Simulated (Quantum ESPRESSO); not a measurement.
**Grüneisen parameters and expansion of NaH (Fm-3m)**

Wanted: mode Grüneisen parameters of NaH and a free-energy fit over volumes.

Method: DFT LDA, scalar-relativistic, plane waves, GBRV ultrasoft pseudopotentials, in Quantum ESPRESSO 7.5.

## (1) Set-up

The structure is cubic, space group Fm-3m (No. 225). The conventional cell has a = 4.880 Å, b = 4.880 Å, c = 4.880 Å, α = 90.00°, β = 90.00°, γ = 90.00°. Na has 6 H at 2.44 Å nearest. Nearest to H lie 6 Na at 2.44 Å. Farther neighbours are not listed.

## (2) Probe on a coarse mesh

A cheap single point shows whether the cell is a metal or an insulator and how far it is from rest; that sets the k-mesh and the occupations of what follows.

Contents of probe.in:

```
&CONTROL
  calculation = 'scf'
  prefix      = 'x'
  outdir      = './tmp'
  pseudo_dir  = './pseudo'
  tprnfor     = .true.
  tstress     = .true.
  verbosity   = 'high'
/
&SYSTEM
  ibrav       = 0
  nat         = 2
  ntyp        = 2
  ecutwfc     = 45.0
  ecutrho     = 270.0
  occupations = 'smearing'
  smearing    = 'gaussian'
  degauss     = 0.01
/
&ELECTRONS
  conv_thr         = 1.0d-07
  mixing_beta      = 0.7
  electron_maxstep = 100
/
ATOMIC_SPECIES
 Na     22.9898  Na.upf
 H       1.0080  H.upf
CELL_PARAMETERS angstrom
     0.000000000    2.440000000    2.440000000
     2.440000000    0.000000000    2.440000000
     2.440000000    2.440000000    0.000000000
ATOMIC_POSITIONS crystal
 Na     0.000000000   0.000000000   0.000000000
 H      0.500000000   0.500000000   0.500000000
K_POINTS automatic
 6 6 6 0 0 0
```

Launch:

```bash
$ OMP_NUM_THREADS=1 mpirun -n 8 pw.x -nk 8 -in probe.in > probe.out
```

Log:

```text
Program PWSCF v.7.5

     This program is part of the open-source Quantum ESPRESSO suite
     for quantum simulation of materials; please cite
         "P. Giannozzi et al., J. Phys.:Condens. Matter 21 395502 (2009);
         "P. Giannozzi et al., J. Phys.:Condens. Matter 29 465901 (2017);
         "P. Giannozzi et al., J. Chem. Phys. 152 154105 (2020);
     in publications or presentations arising from this work. More details at

     Message from routine setup:
     using ibrav=0 with symmetry is DISCOURAGED, use correct ibrav instead

     G-vector sticks info
     --------------------
     sticks:   dense  smooth     PW     G-vecs:    dense   smooth      PW
     Sum         793     517    163                14649     7943    1459

     Using Slab Decomposition

     bravais-lattice index     =            0
     lattice parameter (alat)  =       6.5208  a.u.
     unit-cell volume          =     196.0632 (a.u.)^3
     number of atoms/cell      =            2
     number of atomic types    =            2
     number of electrons       =        10.00
     number of Kohn-Sham states=            9
     kinetic-energy cutoff     =      45.0000  Ry
     charge density cutoff     =     270.0000  Ry
     scf convergence threshold =      1.0E-07
     mixing beta               =       0.7000
     number of iterations used =            8  plain     mixing
     Exchange-correlation=  SLA  PZ   NOGX NOGC
                           (   1   1   0   0   0   0   0)

     celldm(1)=   6.520842  celldm(2)=   0.000000  celldm(3)=   0.000000
     celldm(4)=   0.000000  celldm(5)=   0.000000  celldm(6)=   0.000000

     crystal axes: (cart. coord. in units of alat)
               a(1) = (   0.000000   0.707107   0.707107 )
               a(2) = (   0.707107   0.000000   0.707107 )
               a(3) = (   0.707107   0.707107   0.000000 )

     reciprocal axes: (cart. coord. in units 2 pi/alat)
               b(1) = ( -0.707107  0.707107  0.707107 )
               b(2) = (  0.707107 -0.707107  0.707107 )
               b(3) = (  0.707107  0.707107 -0.707107 )

     PseudoPot. # 1 for Na read from file:
     ./pseudo/Na.upf
     Pseudo is Ultrasoft, Zval =  9.0
     Using radial grid of  819 points,  5 beta functions with:
                l(1) =   0
                l(2) =   0
                l(3) =   1
                l(4) =   1
                l(5) =   2
     Q(r) pseudized with  8 coefficients,  rinner =    1.250   1.250   1.250
                                                       1.250   1.250

     PseudoPot. # 2 for H  read from file:
     ./pseudo/H.upf
     Pseudo is Ultrasoft, Zval =  1.0
     Using radial grid of  615 points,  2 beta functions with:
                l(1) =   0
                l(2) =   0
     Q(r) pseudized with  8 coefficients,  rinner =    0.700

     atomic species   valence    mass     pseudopotential
     Na                9.00    22.98980     Na( 1.00)
     H                 1.00     1.00800     H ( 1.00)

     48 Sym. Ops., with inversion, found

                                    s                        frac. trans.

      isym =  1     identity

 cryst.   s( 1) = (     1          0          0      )
                  (     0          1          0      )
                  (     0          0          1      )

 cart.    s( 1) = (  1.0000000 -0.0000000  0.0000000 )
                  ( -0.0000000  1.0000000  0.0000000 )
                  ( -0.0000000  0.0000000  1.0000000 )

      isym =  2     180 deg rotation - cart. axis [0,0,1]

 cryst.   s( 2) = (     0          1         -1      )
                  (     1          0         -1      )
                  (     0          0         -1      )

 cart.    s( 2) = ( -1.0000000  0.0000000  0.0000000 )
                  (  0.0000000 -1.0000000  0.0000000 )
                  (  0.0000000 -0.0000000  1.0000000 )

      isym =  3     180 deg rotation - cart. axis [0,1,0]

 cryst.   s( 3) = (     0         -1          1      )
                  (     0         -1          0      )
                  (     1         -1          0      )

 cart.    s( 3) = ( -1.0000000 -0.0000000 -0.0000000 )
                  (  0.0000000  1.0000000 -0.0000000 )
                  (  0.0000000  0.0000000 -1.0000000 )

      isym =  4     180 deg rotation - cart. axis [1,0,0]

 cryst.   s( 4) = (    -1          0          0      )
                  (    -1          0          1      )
                  (    -1          1          0      )

 cart.    s( 4) = (  1.0000000  0.0000000 -0.0000000 )
                  ( -0.0000000 -1.0000000 -0.0000000 )
                  ( -0.0000000 -0.0000000 -1.0000000 )

      isym =  5     180 deg rotation - cart. axis [1,1,0]

 cryst.   s( 5) = (    -1          0          1      )
[...]
cart.    s( 5) = ( -0.0000000  1.0000000 -0.0000000 )
[...]
isym =  6     180 deg rotation - cart. axis [1,-1,0]

 cryst.   s( 6) = (     0         -1          0      )
[...]
cart.    s( 6) = (  0.0000000 -1.0000000 -0.0000000 )
[...]
isym =  7      90 deg rotation - cart. axis [0,0,-1]

 cryst.   s( 7) = (     0          1          0      )
[...]
cart.    s( 7) = (  0.0000000  1.0000000  0.0000000 )
[...]
isym =  8      90 deg rotation - cart. axis [0,0,1]

 cryst.   s( 8) = (     1          0         -1      )
[...]
cart.    s( 8) = ( -0.0000000 -1.0000000  0.0000000 )
[...]
isym =  9     180 deg rotation - cart. axis [1,0,1]

 cryst.   s( 9) = (    -1          1          0      )
[...]
cart.    s( 9) = (  0.0000000  0.0000000  1.0000000 )
[...]
isym = 10     180 deg rotation - cart. axis [-1,0,1]

 cryst.   s(10) = (     0          0         -1      )
[...]
cart.    s(10) = ( -0.0000000  0.0000000 -1.0000000 )
[...]
isym = 11      90 deg rotation - cart. axis [0,1,0]

 cryst.   s(11) = (     0          0          1      )
[...]
cart.    s(11) = ( -0.0000000 -0.0000000  1.0000000 )
[...]
isym = 12      90 deg rotation - cart. axis [0,-1,0]

 cryst.   s(12) = (     1         -1          0      )
[...]
cart.    s(12) = (  0.0000000 -0.0000000 -1.0000000 )
[...]
isym = 13     180 deg rotation - cart. axis [0,1,1]

 cryst.   s(13) = (     1          0          0      )
[...]
cart.    s(13) = ( -1.0000000  0.0000000 -0.0000000 )
[...]
14.3164

     occupation numbers
     1.0000   1.0000   1.0000   1.0000   1.0000   0.0000   0.0000   0.0000
     0.0000

          k = 0.2357 0.2357-0.2357 (   996 PWs)   bands (ev):

   -49.3900 -21.9293 -21.8710 -21.8710  -1.5892   5.6057  11.0601  13.5268
    13.5268

     occupation numbers
     1.0000   1.0000   1.0000   1.0000   1.0000   0.0000   0.0000   0.0000
     0.0000

          k =-0.3536-0.3536 0.3536 (  1008 PWs)   bands (ev):

   -49.3884 -21.9510 -21.8737 -21.8737  -0.5246   3.7384  10.7794  13.2749
    13.2749

     occupation numbers
     1.0000   1.0000   1.0000   1.0000   1.0000   0.0000   0.0000   0.0000
     0.0000

          k = 0.2357 0.0000-0.0000 (   978 PWs)   bands (ev):

   -49.3927 -21.8844 -21.8704 -21.8704  -2.7055   8.9156  12.7090  12.8113
    12.8113

     occupation numbers
     1.0000   1.0000   1.0000   1.0000   1.0000   0.0000   0.0000   0.0000
     0.0000

          k = 0.3536 0.1179-0.1179 (   992 PWs)   bands (ev):

   -49.3900 -21.9162 -21.8770 -21.8769  -1.7130   6.7326   9.8671  12.0489
    13.8084

     occupation numbers
     1.0000   1.0000   1.0000   1.0000   1.0000   0.0000   0.0000   0.0000
     0.0000

          k =-0.2357-0.4714 0.4714 (  1000 PWs)   bands (ev):

   -49.3879 -21.9413 -21.8861 -21.8785  -0.4318   4.4190   8.7118  12.0933
    13.2158

     occupation numbers
     1.0000   1.0000   1.0000   1.0000   1.0000   0.0000   0.0000   0.0000
     0.0000

          k =-0.1179-0.3536 0.3536 (  1002 PWs)   bands (ev):

   -49.3884 -21.9346 -21.8890 -21.8737  -0.7995   5.0465   8.4339  12.9717
    13.4340

     occupation numbers
     1.0000   1.0000   1.0000   1.0000   1.0000   0.0000   0.0000   0.0000
     0.0000

          k = 0.0000-0.2357 0.2357 (   991 PWs)   bands (ev):

[...]
occupation numbers
[...]
k = 0.4714 0.0000-0.0000 (  1018 PWs)   bands (ev):

[...]
occupation numbers
[...]
k =-0.1179-0.5893 0.5893 (  1004 PWs)   bands (ev):

[...]
occupation numbers
[...]
k =-0.0000-0.4714 0.4714 (   991 PWs)   bands (ev):

[...]
occupation numbers
[...]
k =-0.7071 0.0000 0.0000 (   982 PWs)   bands (ev):

   -49.3863 -21.9419 -21.8931 -21.8931   0.1913   4.6205   9.9500  10.5388
    10.5388

     occupation numbers
     1.0000   1.0000   1.0000   1.0000   1.0000   0.0000   0.0000   0.0000
     0.0000

          k =-0.2357-0.4714 0.7071 (  1013 PWs)   bands (ev):

   -49.3879 -21.9271 -21.8965 -21.8812  -0.6671   5.8126   7.6950  10.5020
    15.1769

     occupation numbers
     1.0000   1.0000   1.0000   1.0000   1.0000   0.0000   0.0000   0.0000
     0.0000

          k =-0.1179-0.3536 0.5893 (   996 PWs)   bands (ev):

   -49.3868 -21.9293 -21.9065 -21.8861   0.0986   5.0633   6.8539   9.6713
    15.2168

     occupation numbers
     1.0000   1.0000   1.0000   1.0000   1.0000   0.0000   0.0000   0.0000
     0.0000

          k =-0.7071 0.2357 0.0000 (   996 PWs)   bands (ev):

   -49.3863 -21.9296 -21.9052 -21.8944   0.3283   5.2269   7.0726   8.5522
    14.7948

     occupation numbers
     1.0000   1.0000   1.0000   1.0000   1.0000   0.0000   0.0000   0.0000
     0.0000

     the Fermi energy is     1.9579 ev

!    total energy              =     -96.31034702 Ry
     estimated scf accuracy    <       0.00000004 Ry
     smearing contrib. (-TS)   =      -0.00000000 Ry
     internal energy E=F+TS    =     -96.31034702 Ry

     The total energy is F=E-TS. E is the sum of the following terms:
     one-electron contribution =     -79.77484916 Ry
     hartree contribution      =      40.98385091 Ry
     xc contribution           =     -14.62412672 Ry
     ewald contribution        =     -42.89522205 Ry

     convergence has been achieved in   5 iterations

     Forces acting on atoms (cartesian axes, Ry/au):

     atom    1 type  1   force =     0.00000000   -0.00000000    0.00000000
     atom    2 type  2   force =     0.00000000    0.00000000    0.00000000
     The non-local contrib.  to forces
     atom    1 type  1   force =     0.00000000    0.00000000   -0.00000000
     atom    2 type  2   force =     0.00000000    0.00000000   -0.00000000
     The ionic contribution  to forces
     atom    1 type  1   force =    -0.00000000   -0.00000000   -0.00000000
     atom    2 type  2   force =    -0.00000000    0.00000000   -0.00000000
     The local contribution  to forces
     atom    1 type  1   force =    -0.00000000   -0.00000000   -0.00000000
     atom    2 type  2   force =    -0.00000000    0.00000000    0.00000000
     The core correction contribution to forces
     atom    1 type  1   force =     0.00000000    0.00000000    0.00000000
     atom    2 type  2   force =     0.00000000    0.00000000    0.00000000
     The Hubbard contrib.    to forces
     atom    1 type  1   force =     0.00000000    0.00000000    0.00000000
     atom    2 type  2   force =     0.00000000    0.00000000    0.00000000
     The SCF correction term to forces
     atom    1 type  1   force =    -0.00000000    0.00000000    0.00000000
     atom    2 type  2   force =    -0.00000000   -0.00000000   -0.00000000

     Total force =     0.000000     Total SCF correction =     0.000000

     Computing stress (Cartesian axis) and pressure

          total   stress  (Ry/bohr**3)                   (kbar)     P=      -24.27
  -0.00016500   0.00000000   0.00000000          -24.27        0.00        0.00
   0.00000000  -0.00016500   0.00000000            0.00      -24.27        0.00
   0.00000000   0.00000000  -0.00016500            0.00        0.00      -24.27

     kinetic stress (kbar)   8951.08     -0.00     -0.00
                                0.00   8951.08     -0.00
                               -0.00     -0.00   8951.08

     local   stress (kbar)  25473.30      0.00      0.00
                                0.00  25473.30     -0.00
                                0.00     -0.00  25473.30

     nonloc. stress (kbar) -30519.67     -0.00      0.00
                               -0.00 -30519.67      0.00
                                0.00      0.00 -30519.67

     hartree stress (kbar)  10249.98      0.00      0.00
                                0.00  10249.98      0.00
                                0.00      0.00  10249.98

     exc-cor stress (kbar)  -3450.95      0.00      0.00
                                0.00  -3450.95      0.00
                                0.00      0.00  -3450.95

     corecor stress (kbar)      0.00      0.00      0.00
                                0.00      0.00      0.00
                                0.00      0.00      0.00

     ewald   stress (kbar) -10728.01      0.00      0.00
                                0.00 -10728.01      0.00
                                0.00      0.00 -10728.01

     hubbard stress (kbar)      0.00      0.00      0.00
                                0.00      0.00      0.00
                                0.00      0.00      0.00

     DFT-D   stress (kbar)      0.00      0.00      0.00
[...]
XDM     stress (kbar)      0.00      0.00      0.00
[...]
dft-nl  stress (kbar)      0.00      0.00      0.00
                                0.00      0.00      0.00
                                0.00      0.00      0.00

     TS-vdW  stress (kbar)      0.00      0.00      0.00
                                0.00      0.00      0.00
                                0.00      0.00      0.00

     MDB     stress (kbar)      0.00      0.00      0.00
                                0.00      0.00      0.00
                                0.00      0.00      0.00

     3D-RISM stress (kbar)      0.00      0.00      0.00
                                0.00      0.00      0.00
                                0.00      0.00      0.00

     Writing all to output data dir ./tmp/x.save/ :
     XML data file, charge density, pseudopotentials, collected wavefunctions

   JOB DONE.
```

It took 2.2 s on 8 MPI ranks of Intel Xeon at 2.70GHz, shared host.

A gap read on the k-mesh alone can miss the band edges.

This step gave:

- volume per atom: 14.53 Å³
- pressure: -2.427 GPa
- gap on the k-mesh: 3.410 eV

The start is under -2.4 GPa at this level and looks like an insulator or semiconductor on this mesh.

(Part 1 of 8 ends here.)

[Logs are printed without paths, hosts, clocks, repeated set-up lines and the standing remarks that a program may print on its own settings, such as how far it seeks lower states.]

[Hosts, paths, dates, database ids (printed as entryN), source tags and the programs' standing remarks are cut or masked in the printed files.]

[A step with changed settings may run another functional than the one named; its input shows which.]

[Of the runs on displaced cells, only some may be shown.]
